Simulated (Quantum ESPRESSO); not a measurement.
## BaF2 (Frankdicksonite): electronic free energy of the static lattice less the lowest against volume, fitted and tested on a withheld row

System: BaF2 (Frankdicksonite), 1 Ba and 2 F in the cell, space group Fm-3m. From the study “BaF2 (Frankdicksonite): phonon frequency against volume, with a fit”.

Method: DFT LDA, scalar-relativistic, plane waves, PseudoDojo norm-conserving pseudopotentials (Quantum ESPRESSO 7.5). Settings shared by all rows: cutoff 92 Ry, 8×8×8 k-mesh, fixed occupations, SCF threshold 1.00e-12 Ry.

Each row is one run; the cell is scaled evenly and the fractional positions agree within 0.0002.

Computed values, one withheld (times on 4 MPI ranks of Arm Neoverse V1, shared host):

```csv
volume (Å³/atom),electronic free energy of the static lattice less the lowest (meV/atom),time
17.433,16.73,16 s
17.989,3.93,17 s
18.545,0.00,16 s
19.102,?,19 s
19.658,13.27,21 s
```

What electronic free energy of the static lattice less the lowest should the row at volume = 19.102 Å³/atom hold? Fit a suitable law to the other rows.

**Law.** Energy against volume follows the Birch–Murnaghan form, which is a polynomial in the Eulerian strain: second order (which fixes B′ at 4), a parabola in t = (V/18.545)^(−2/3) − 1. In symbols, E = c0 + c1 t + c2 t², with electronic free energy of the static lattice less the lowest in meV/atom.

**Fit.** Least squares on 4 rows gives c0 = -0.046747, c1 = 5.718 and c2 = 9324.47.

```csv
volume (Å³/atom),t,computed,fit,computed − fit
17.433,0.042085,16.73,16.709,0.021
17.989,0.0205,3.93,3.989,-0.059
18.545,0,0.00,-0.047,0.047
19.658,-0.038111,13.27,13.279,-0.009
```

The slope vanishes at t = -3.07e-4, so the minimum lies at V = 18.545 × (1 + t)^(−3/2) = 18.55 Å³/atom. There B = V d²E/dV² = (4/9)(1 + t)² (d²E/dt²) / V = 71.5 GPa.

**Prediction.** At volume = 19.102 Å³/atom, t = -0.019535, so the law predicts 3.400 meV/atom. The computed value is 3.51 meV/atom, 0.110 above the prediction. The row lies between fitted rows, so this is an interpolation.

[Host names and launcher messages were left out of these logs when they were recorded.]

[Logs are printed without paths, hosts, clocks, repeated set-up lines and the standing remarks that a program may print on its own settings, such as how far it seeks lower states.]

[Hosts, paths, dates, database ids (printed as entryN), source tags and the programs' standing remarks are cut or masked in the printed files.]
